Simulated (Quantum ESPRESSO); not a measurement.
Consider TiZnO3 (R-3).

```
Zn Ti O
1.0
     2.56460    1.48067    4.69462
    -2.56460    1.48067    4.69462
     0.00000   -2.96135    4.69462
Zn Ti O
2 2 6
Direct
  0.36068 0.36068 0.36068
  0.63932 0.63932 0.63932
  0.14560 0.14560 0.14560
  0.85440 0.85440 0.85440
  0.77646 0.43677 0.05050
  0.43677 0.05050 0.77646
  0.05050 0.77646 0.43677
  0.56323 0.94950 0.22354
  0.22354 0.56323 0.94950
  0.94950 0.22354 0.56323
```

Absorber: atom 3, with 3 O at 1.89 Å and 3 O at 2.11 Å (distorted octahedral, site symmetry 3). Method: Quantum ESPRESSO XSpectra, LDA, full core hole (charged cell), 10-atom cell with 5.1 Å between holes, 5×5×5 k points, dipole transitions, Lorentzian half width 0.47 eV up to 4 eV, rising linearly to 4 eV at 25 eV (counted from xe0, 0.8 eV below the zero used here).

Where do the maxima of the Ti K edge fall?

Main maxima up to 30 eV above the zero (height): 2.3 eV (0.38) and 19.4 eV (2.24). A K edge sees empty p states. The first eV above the zero hold little dipole weight, as the lowest empty bands are of d character; the main edge, of 4p character, rises through 0.6 near 9 eV above the zero. The total-energy difference plus the lowest empty eigenvalue puts the zero at 4972.40 eV. One term is added: -22.68 eV, since the hole is spin-paired here and a spin-polarised one costs that much less in the free atom (computed apart). The photon energy is then 4949.72 eV. The tabulated edge of the element is 4966 eV. The functional and the charged cell's background leave an error in such absolute values: in the free atom LDA prices this hole 13.2 eV below PBE (computed apart), and PBE is itself good to a few eV.

The Ti K spectrum (energy from the lowest empty level; intensity scaled to a mean of 1 over the first 20 eV; the points at xe0, where the cut of filled states can leave a spike, are interpolated; polarised curves are means over the symmetry-equivalent atoms):

```csv
E (eV),isotropic,ε ⊥ c,ε ∥ c
-2.00,0.03,0.03,0.03
-1.25,0.04,0.04,0.04
-0.50,0.07,0.06,0.07
0.25,0.14,0.13,0.17
1.00,0.12,0.14,0.08
1.75,0.27,0.37,0.07
2.50,0.37,0.51,0.09
3.25,0.19,0.24,0.09
4.00,0.19,0.20,0.17
4.75,0.21,0.23,0.19
5.50,0.26,0.29,0.20
6.25,0.28,0.30,0.25
7.00,0.31,0.31,0.31
7.75,0.40,0.38,0.44
8.50,0.50,0.45,0.60
9.25,0.61,0.53,0.76
10.00,0.72,0.62,0.92
10.75,0.85,0.74,1.08
11.50,1.03,0.91,1.27
12.25,1.24,1.12,1.50
13.00,1.47,1.33,1.76
13.75,1.66,1.49,2.00
14.50,1.78,1.59,2.17
15.25,1.86,1.65,2.27
16.00,1.92,1.73,2.31
16.75,2.00,1.85,2.30
17.50,2.09,2.00,2.27
18.25,2.17,2.16,2.20
19.00,2.23,2.28,2.13
19.75,2.23,2.32,2.05
20.50,2.18,2.29,1.97
21.25,2.10,2.20,1.91
22.00,2.02,2.10,1.85
22.75,1.94,2.00,1.81
23.50,1.86,1.91,1.77
24.25,1.80,1.82,1.74
25.00,1.74,1.76,1.71
25.75,1.70,1.71,1.69
26.50,1.67,1.67,1.67
27.25,1.65,1.65,1.65
28.00,1.65,1.65,1.64
28.75,1.65,1.66,1.62
29.50,1.66,1.69,1.60
30.25,1.67,1.72,1.57
31.00,1.68,1.75,1.55
31.75,1.69,1.77,1.53
```

Quadrupole 1s→3d transitions, which feed the pre-edge, are not in the dipole spectrum. The holes are only 5.1 Å apart, so the shape is probably not converged with cell size; no larger cell was run here. Lifetime broadening is put in by hand, and intensities beyond about 20 eV depend on it and on the partial waves. The structure is a computed Materials Project entry and may be a hypothetical form.

What the underlying runs cost (LDA, TiZnO3, 10 atoms, cutoff 47 Ry), on shared hosts:

| program | run | k-mesh | core hole | hardware | wall time |
| --- | --- | --- | --- | --- | --- |
| Quantum ESPRESSO's pw.x | SCF | 6×6×6 | – | 4 MPI ranks of AMD EPYC 9R45 (Zen 5) | 29 s |
| Quantum ESPRESSO's pw.x | SCF | 5×5×5 | FCH | 4 MPI ranks of AMD EPYC 9R45 (Zen 5) | 30 s |
| Quantum ESPRESSO's xspectra.x | a stored spectrum broadened anew | 5×5×5 | FCH | 1 thread of AMD EPYC 9R45 (Zen 5) | 3.5 s |

Each time is that of one step. Some steps read the files of earlier runs, which need not all be listed here.

[Banner, clock and machine lines of the logs are left out without a mark of their own.]

[Logs are printed without paths, hosts, clocks, repeated set-up lines and the standing remarks that a program may print on its own settings, such as how far it seeks lower states.]

[Hosts, paths, dates, database ids (printed as entryN), source tags and the programs' standing remarks are cut or masked in the printed files.]

[Lists of maxima count a maximum above −3 eV only where it reaches 4 % of the highest in the window and stands out from its surroundings by 2 % of it (1.5 % where it reaches 55 %); shoulders and weaker maxima are passed over, and of the rest the first, up to two pre-edge ones and the few strongest are named.]

[This study's Quantum ESPRESSO runs used version 7.5.]
